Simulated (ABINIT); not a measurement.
# WS2 (Tungstenite): a self-consistent loop beyond G0W0, cycle by cycle

Wanted: G0W0 and self-consistent gaps of WS2 (Tungstenite), with the cost of the cycles.

Main program and level: ABINIT 10.8.3; LDA and many-body steps on it, plane waves.

Most raw output is cut from this account.

## Step 1: Starting point

The structure is trigonal, space group R3m (No. 160). Conventional cell: a = 3.158 Å, b = 3.158 Å, c = 18.490 Å, α = 90.00°, β = 90.00°, γ = 120.00°. Nearest to W lie 6 S at 2.39 to 2.42 Å. Nearest to S lie 3 W at 2.39 Å. S has 3 W at 2.42 Å nearest. Farther neighbours and most contacts between anions are not listed.

The cell and positions come from the Crystallography Open Database and are kept as given unless a step says otherwise. Spin-orbit coupling is left out unless a step names it.

## Step 2: Empty states on the mesh, 4×4×4 mesh, 47 bands

This step: ABINIT 10.8.3; DFT, LDA, plane waves, norm-conserving pseudopotentials.

The sums over transitions need many empty states on a uniform mesh; this step solves for them.

The input, run.abi:

```
acell 3*1.0 Angstrom
rprim 
  1.579000000014 0.911636075086 6.163333333296
  -1.579000000014 0.911636075086 6.163333333296
  0.000000000000 -1.823272150090 6.163333333308
ntypat 2
znucl 74 16
natom 3
typat 1 2 2
xred 
  0.000000000000 0.000000000000 0.000000000000
  0.249700000000 0.249700000000 0.249700000000
  0.419000000000 0.419000000000 0.419000000000
pp_dirpath "pseudos"
pseudos "W.upf, S.upf"
ecut 29
ngkpt 4 4 4
nshiftk 1
shiftk 0 0 0
kptopt 1
chksymbreak 0
iscf -2
irdden 1
istwfk *1
nband 47
nbdbuf 4
tolwfr 1e-09
nstep 60
prtvol 0
indata_prefix "in"
outdata_prefix "out"
tmpdata_prefix "tmp"
```

The run is started by

```console
OMP_NUM_THREADS=1 mpirun -n 4 abinit run.abi > log
```

The job ended after 26 s (4 MPI ranks of Arm Neoverse V1, shared host; peak memory 0.33 GiB).

Numbers from this step:

| Item | Value |
| --- | --- |
| gap | 1.296 eV |
| k of the valence top | 0.5, 0.5, 0.5 |
| k of the conduction bottom | 0.25, 0, 0 |
| least direct gap | 2.281 eV |
| k points computed | 13 |
| lowest point of the top converged band, above the valence top | 29.34 eV |

On this mesh the gap is 1.296 eV.

The density comes from a self-consistent run that is not shown.

## Step 3: Screening, 4×4×4 mesh, 43 bands, screening to 87.1 eV

The RPA dielectric matrix is built and inverted for each q.

This step: RPA screening on LDA, plane waves, norm-conserving pseudopotentials.

run.abi: that of step 2 with these lines changed.

```diff
@@ -21,10 +21,11 @@
 chksymbreak 0
-iscf -2
-irdden 1
 istwfk *1
-nband 47
-nbdbuf 4
-tolwfr 1e-09
-nstep 60
-prtvol 0
+occopt 1
+irdwfk 1
+optdriver 3
+nband 43
+ecuteps 3.2
+inclvkb 2
+awtr 1
+symchi 1
 indata_prefix "in"
```

Wall time 50 s (4 MPI ranks); peak memory 1.5 GiB.

This step gave:

| Property | Result |
| --- | --- |
| ε∞ with local fields, on this mesh, along the program's q direction | 10.51 |
| the same without local fields | 11.97 |
| plasma frequency | 25.95 eV |
| plane waves in the screening matrix | 99 |

Local fields lower ε∞ by 12 %.

## Step 4: G0W0

The self-energy is evaluated for the states that the input lists, and the levels follow from it, in one-shot runs by the linearised quasiparticle equation.

This step: G0W0 on LDA, plane waves, norm-conserving pseudopotentials.

run.abi: that of step 3 with these lines changed.

```diff
@@ -24,8 +24,19 @@
 irdwfk 1
-optdriver 3
+optdriver 4
 nband 43
+gwcalctyp 0
+ecutsigx 29
+symsigma 1
+nkptgw 3
+kptgw 
+  0.5000000000 0.5000000000 0.5000000000
+  0.2500000000 0.0000000000 0.0000000000
+  0.0000000000 0.0000000000 0.0000000000
+bdgw 
+  11 15
+  12 15
+  12 15
 ecuteps 3.2
-inclvkb 2
-awtr 1
-symchi 1
+irdscr 1
+ppmodel 1
 indata_prefix "in"
```

It took 11 s on 4 MPI ranks; peak memory 1.3 GiB; 42 s of CPU time.

This step gave:

```yaml
g0w0_gap_on_the_points_computed: 1.833 eV
starting_gap_on_the_mesh: 1.296 eV
k_of_the_valence_top: 0.5, 0.5, 0.5
k_of_the_conduction_bottom: 0.25, 0, 0
z_at_the_valence_top: 0.792
z_at_the_conduction_bottom: 0.799
least_direct_g0w0_gap_on_the_computed_points: 2.850 eV
```

The gap on the mesh goes from 1.30 eV to 1.83 eV, a correction of +0.54 eV.

## Step 5: QSGW, cycle 1

This step: QSGW on LDA, plane waves, norm-conserving pseudopotentials.

run.abi: that of step 4 with these lines changed.

```diff
@@ -26,14 +26,34 @@
 nband 43
-gwcalctyp 0
+gwcalctyp 28
 ecutsigx 29
-symsigma 1
-nkptgw 3
+symsigma 0
+nkptgw 13
 kptgw 
+  0.0000000000 0.0000000000 0.0000000000
+  0.2500000000 0.0000000000 0.0000000000
+  0.5000000000 0.0000000000 0.0000000000
+  0.2500000000 0.2500000000 0.0000000000
+  0.5000000000 0.2500000000 0.0000000000
+  -0.2500000000 0.2500000000 0.0000000000
+  0.5000000000 0.5000000000 0.0000000000
+  0.2500000000 0.2500000000 0.2500000000
+  0.5000000000 0.2500000000 0.2500000000
+  -0.2500000000 0.2500000000 0.2500000000
+  0.5000000000 0.5000000000 0.2500000000
+  -0.2500000000 0.5000000000 0.2500000000
   0.5000000000 0.5000000000 0.5000000000
-  0.2500000000 0.0000000000 0.0000000000
-  0.0000000000 0.0000000000 0.0000000000
 bdgw 
-  11 15
-  12 15
-  12 15
+  7 19
+  7 19
+  7 19
+  7 19
+  7 19
+  7 19
+  7 19
+  7 19
+  7 19
+  7 19
+  7 19
+  7 19
+  7 19
 ecuteps 3.2
@@ -41,2 +61,3 @@
 ppmodel 1
+rhoqpmix 0.3
 indata_prefix "in"
```

It took 7.4 min on 4 MPI ranks; peak memory 3.2 GiB; 29 min of CPU time.

Numbers from this step:

| Property | Result |
| --- | --- |
| quasiparticle gap on the mesh | 1.964 eV |
| gap of the density functional on the mesh | 1.296 eV |
| k of the valence top | 0.5, 0.5, 0.5 |
| k of the conduction bottom | 0.25, 0, 0 |
| Z at the valence top | 1 |
| Z at the conduction bottom | 1 |
| least direct quasiparticle gap on the computed points | 2.925 eV |

Against G0W0 in ABINIT (4×4×4 mesh, 43 bands, screening to 87.1 eV, Godby-Needs plasmon pole), the gap moves by +0.131 eV.

## Step 6: Screening, 4×4×4 mesh, 43 bands, screening to 87.1 eV

This step: RPA screening on LDA, plane waves, norm-conserving pseudopotentials.

The input, run.abi:

```
acell 3*1.0 Angstrom
rprim 
  1.579000000014 0.911636075086 6.163333333296
  -1.579000000014 0.911636075086 6.163333333296
  0.000000000000 -1.823272150090 6.163333333308
ntypat 2
znucl 74 16
natom 3
typat 1 2 2
xred 
  0.000000000000 0.000000000000 0.000000000000
  0.249700000000 0.249700000000 0.249700000000
  0.419000000000 0.419000000000 0.419000000000
pp_dirpath "pseudos"
pseudos "W.upf, S.upf"
ecut 29
ngkpt 4 4 4
nshiftk 1
shiftk 0 0 0
kptopt 1
chksymbreak 0
istwfk *1
occopt 1
irdwfk 1
optdriver 3
nband 43
ecuteps 3.2
inclvkb 2
awtr 1
symchi 1
gwcalctyp 28
mbpt_sciss 1.060 eV
nqptdm 1
qptdm 
  0 0 0
indata_prefix "in"
outdata_prefix "out"
tmpdata_prefix "tmp"
```

The job ended after 6.2 s (4 MPI ranks; peak memory 1.5 GiB).

This step gave:

- ε∞ with local fields, on this mesh, along the program's q direction: 8.811
- the same without local fields: 9.932
- plasma frequency: 25.95 eV
- plane waves in the screening matrix: 99

This screening uses the functional's bands under a rigid shift, the mean opening of the cycle before.

## Step 7: Screening, 4×4×4 mesh, 43 bands, screening to 87.1 eV

This step: RPA screening on LDA from quasiparticle energies and orbitals, plane waves, norm-conserving pseudopotentials.

run.abi: that of step 6 with these lines changed.

```diff
@@ -30,7 +30,18 @@
 symchi 1
+irdqps 1
 gwcalctyp 28
-mbpt_sciss 1.060 eV
-nqptdm 1
+nqptdm 12
 qptdm 
-  0 0 0
+  0.2500000000 0.0000000000 0.0000000000
+  0.5000000000 0.0000000000 0.0000000000
+  0.2500000000 0.2500000000 0.0000000000
+  0.5000000000 0.2500000000 0.0000000000
+  -0.2500000000 0.2500000000 0.0000000000
+  0.5000000000 0.5000000000 0.0000000000
+  0.2500000000 0.2500000000 0.2500000000
+  0.5000000000 0.2500000000 0.2500000000
+  -0.2500000000 0.2500000000 0.2500000000
+  0.5000000000 0.5000000000 0.2500000000
+  -0.2500000000 0.5000000000 0.2500000000
+  0.5000000000 0.5000000000 0.5000000000
 indata_prefix "in"
```

The input, mrgscr.stdin:

```
2
merged
q0_SCR
out_SCR
1
```

The run is started by

```console
OMP_NUM_THREADS=1 mpirun -n 4 abinit run.abi > log; mrgscr < mrgscr.stdin
```

Run time: 46 s. Hardware: 4 MPI ranks; peak memory 1.4 GiB; 3.1 min of CPU time.

Numbers from this step:

* plasma frequency: 25.95 eV
* plane waves in the screening matrix: 99

This screening reads the quasiparticle levels of the cycle before.

## Step 8: QSGW, cycle 2

The corrected levels of the last cycle go back in.

This step: QSGW on LDA, plane waves, norm-conserving pseudopotentials.

run.abi: that of step 7 with these lines changed.

```diff
@@ -24,12 +24,10 @@
 irdwfk 1
-optdriver 3
+optdriver 4
 nband 43
-ecuteps 3.2
-inclvkb 2
-awtr 1
-symchi 1
-irdqps 1
 gwcalctyp 28
-nqptdm 12
-qptdm 
+ecutsigx 29
+symsigma 0
+nkptgw 13
+kptgw 
+  0.0000000000 0.0000000000 0.0000000000
   0.2500000000 0.0000000000 0.0000000000
@@ -46,2 +44,21 @@
   0.5000000000 0.5000000000 0.5000000000
+bdgw 
+  7 19
+  7 19
+  7 19
+  7 19
+  7 19
+  7 19
+  7 19
+  7 19
+  7 19
+  7 19
+  7 19
+  7 19
+  7 19
+ecuteps 3.2
+irdscr 1
+ppmodel 1
+irdqps 1
+rhoqpmix 0.3
 indata_prefix "in"
```

The run is started by

```console
OMP_NUM_THREADS=1 mpirun -n 4 abinit run.abi > log
```

Elapsed: 7.3 min, on 4 MPI ranks; peak memory 3.3 GiB; 29 min of CPU time.

This step gave:

```
quasiparticle gap on the mesh                         : 2.016 eV
gap of the density functional on the mesh             : 1.296 eV
k of the valence top                                  : 0.5, 0.5, 0.5
k of the conduction bottom                            : 0.25, 0, 0
least direct quasiparticle gap on the computed points : 3.047 eV
```

Against the cycle before, the gap moves by +0.052 eV.

## Step 9: Screening, 4×4×4 mesh, 43 bands, screening to 87.1 eV

This step: RPA screening on LDA, plane waves, norm-conserving pseudopotentials.

The input, run.abi:

```
acell 3*1.0 Angstrom
rprim 
  1.579000000014 0.911636075086 6.163333333296
  -1.579000000014 0.911636075086 6.163333333296
  0.000000000000 -1.823272150090 6.163333333308
ntypat 2
znucl 74 16
natom 3
typat 1 2 2
xred 
  0.000000000000 0.000000000000 0.000000000000
  0.249700000000 0.249700000000 0.249700000000
  0.419000000000 0.419000000000 0.419000000000
pp_dirpath "pseudos"
pseudos "W.upf, S.upf"
ecut 29
ngkpt 4 4 4
nshiftk 1
shiftk 0 0 0
kptopt 1
chksymbreak 0
istwfk *1
occopt 1
irdwfk 1
optdriver 3
nband 43
ecuteps 3.2
inclvkb 2
awtr 1
symchi 1
gwcalctyp 28
mbpt_sciss 1.070 eV
nqptdm 1
qptdm 
  0 0 0
indata_prefix "in"
outdata_prefix "out"
tmpdata_prefix "tmp"
```

Run time: 6.2 s. Hardware: 4 MPI ranks; peak memory 1.5 GiB.

This step gave:

* ε∞ with local fields, on this mesh, along the program's q direction: 8.798
* the same without local fields: 9.916
* plasma frequency: 25.95 eV
* plane waves in the screening matrix: 99

This screening uses the functional's bands under a rigid shift, the mean opening of the cycle before.

## Step 10: Screening, 4×4×4 mesh, 43 bands, screening to 87.1 eV

This step: RPA screening on LDA from quasiparticle energies and orbitals, plane waves, norm-conserving pseudopotentials.

run.abi: that of step 9 with these lines changed.

```diff
@@ -30,7 +30,18 @@
 symchi 1
+irdqps 1
 gwcalctyp 28
-mbpt_sciss 1.070 eV
-nqptdm 1
+nqptdm 12
 qptdm 
-  0 0 0
+  0.2500000000 0.0000000000 0.0000000000
+  0.5000000000 0.0000000000 0.0000000000
+  0.2500000000 0.2500000000 0.0000000000
+  0.5000000000 0.2500000000 0.0000000000
+  -0.2500000000 0.2500000000 0.0000000000
+  0.5000000000 0.5000000000 0.0000000000
+  0.2500000000 0.2500000000 0.2500000000
+  0.5000000000 0.2500000000 0.2500000000
+  -0.2500000000 0.2500000000 0.2500000000
+  0.5000000000 0.5000000000 0.2500000000
+  -0.2500000000 0.5000000000 0.2500000000
+  0.5000000000 0.5000000000 0.5000000000
 indata_prefix "in"
```

mrgscr.stdin is that of step 7.

The run is started by

```console
OMP_NUM_THREADS=1 mpirun -n 4 abinit run.abi > log; mrgscr < mrgscr.stdin
```

The job ended after 50 s (4 MPI ranks; peak memory 1.4 GiB).

Numbers from this step:

| Quantity | Value |
| --- | --- |
| plasma frequency | 25.95 eV |
| plane waves in the screening matrix | 99 |

This screening reads the quasiparticle levels of the cycle before.

## Step 11: QSGW, cycle 3

This step: QSGW on LDA, plane waves, norm-conserving pseudopotentials.

run.abi: that of step 10 with these lines changed.

```diff
@@ -24,12 +24,10 @@
 irdwfk 1
-optdriver 3
+optdriver 4
 nband 43
-ecuteps 3.2
-inclvkb 2
-awtr 1
-symchi 1
-irdqps 1
 gwcalctyp 28
-nqptdm 12
-qptdm 
+ecutsigx 29
+symsigma 0
+nkptgw 13
+kptgw 
+  0.0000000000 0.0000000000 0.0000000000
   0.2500000000 0.0000000000 0.0000000000
@@ -46,2 +44,21 @@
   0.5000000000 0.5000000000 0.5000000000
+bdgw 
+  7 19
+  7 19
+  7 19
+  7 19
+  7 19
+  7 19
+  7 19
+  7 19
+  7 19
+  7 19
+  7 19
+  7 19
+  7 19
+ecuteps 3.2
+irdscr 1
+ppmodel 1
+irdqps 1
+rhoqpmix 0.3
 indata_prefix "in"
```

The run is started by

```console
OMP_NUM_THREADS=1 mpirun -n 4 abinit run.abi > log
```

Run time: 7.4 min. Hardware: 4 MPI ranks; peak memory 3.2 GiB.

Numbers from this step:

```yaml
quasiparticle_gap_on_the_mesh: 2.040 eV
gap_of_the_density_functional_on_the_mesh: 1.296 eV
k_of_the_valence_top: 0.5, 0.5, 0.5
k_of_the_conduction_bottom: 0.25, 0, 0
least_direct_quasiparticle_gap_on_the_computed_points: 3.140 eV
```

Against the cycle before, the gap moves by +0.024 eV.

## Step 12: Screening, 4×4×4 mesh, 43 bands, screening to 87.1 eV

This step: RPA screening on LDA, plane waves, norm-conserving pseudopotentials.

The input, run.abi:

```
acell 3*1.0 Angstrom
rprim 
  1.579000000014 0.911636075086 6.163333333296
  -1.579000000014 0.911636075086 6.163333333296
  0.000000000000 -1.823272150090 6.163333333308
ntypat 2
znucl 74 16
natom 3
typat 1 2 2
xred 
  0.000000000000 0.000000000000 0.000000000000
  0.249700000000 0.249700000000 0.249700000000
  0.419000000000 0.419000000000 0.419000000000
pp_dirpath "pseudos"
pseudos "W.upf, S.upf"
ecut 29
ngkpt 4 4 4
nshiftk 1
shiftk 0 0 0
kptopt 1
chksymbreak 0
istwfk *1
occopt 1
irdwfk 1
optdriver 3
nband 43
ecuteps 3.2
inclvkb 2
awtr 1
symchi 1
gwcalctyp 28
mbpt_sciss 1.071 eV
nqptdm 1
qptdm 
  0 0 0
indata_prefix "in"
outdata_prefix "out"
tmpdata_prefix "tmp"
```

It took 6.2 s on 4 MPI ranks; peak memory 1.5 GiB; 24 s of CPU time.

This step gave:

```
ε∞ with local fields, on this mesh, along the program's q direction : 8.797
the same without local fields                                       : 9.915
plasma frequency                                                    : 25.95 eV
plane waves in the screening matrix                                 : 99
```

This screening uses the functional's bands under a rigid shift, the mean opening of the cycle before.

## Step 13: Screening, 4×4×4 mesh, 43 bands, screening to 87.1 eV

This step: RPA screening on LDA from quasiparticle energies and orbitals, plane waves, norm-conserving pseudopotentials.

run.abi: that of step 12 with these lines changed.

```diff
@@ -30,7 +30,18 @@
 symchi 1
+irdqps 1
 gwcalctyp 28
-mbpt_sciss 1.071 eV
-nqptdm 1
+nqptdm 12
 qptdm 
-  0 0 0
+  0.2500000000 0.0000000000 0.0000000000
+  0.5000000000 0.0000000000 0.0000000000
+  0.2500000000 0.2500000000 0.0000000000
+  0.5000000000 0.2500000000 0.0000000000
+  -0.2500000000 0.2500000000 0.0000000000
+  0.5000000000 0.5000000000 0.0000000000
+  0.2500000000 0.2500000000 0.2500000000
+  0.5000000000 0.2500000000 0.2500000000
+  -0.2500000000 0.2500000000 0.2500000000
+  0.5000000000 0.5000000000 0.2500000000
+  -0.2500000000 0.5000000000 0.2500000000
+  0.5000000000 0.5000000000 0.5000000000
 indata_prefix "in"
```

mrgscr.stdin is that of step 10.

The run is started by

```console
OMP_NUM_THREADS=1 mpirun -n 4 abinit run.abi > log; mrgscr < mrgscr.stdin
```

Run time: 46 s. Hardware: 4 MPI ranks; peak memory 1.4 GiB; 3 min of CPU time.

Numbers from this step:

- plasma frequency: 25.95 eV
- plane waves in the screening matrix: 99

This screening reads the quasiparticle levels of the cycle before.

(Part 1 of 2 ends here.)

[Paths, hosts, dates, memory and timing lines, banners, echoed tables and standing remarks are left out of the program output.]

[Logs are printed without paths, hosts, clocks, repeated set-up lines and the standing remarks that a program may print on its own settings, such as how far it seeks lower states.]

[Runs of the session that timed out or met a known fault of the program may be left out.]

[Hosts, paths, dates, database ids (printed as entryN), source tags and the programs' standing remarks are cut or masked in the printed files.]

[G0W0 gaps are taken among the corrected bands and points alone; a level outside them can change the order at an edge.]

[Where the unnamed code stands beside ABINIT at settings called matched, ABINIT's density can come from a denser mesh and the files from another edition; pairs whose starting gaps differed by over 0.03 eV were left out, so agreement reads better than it is.]
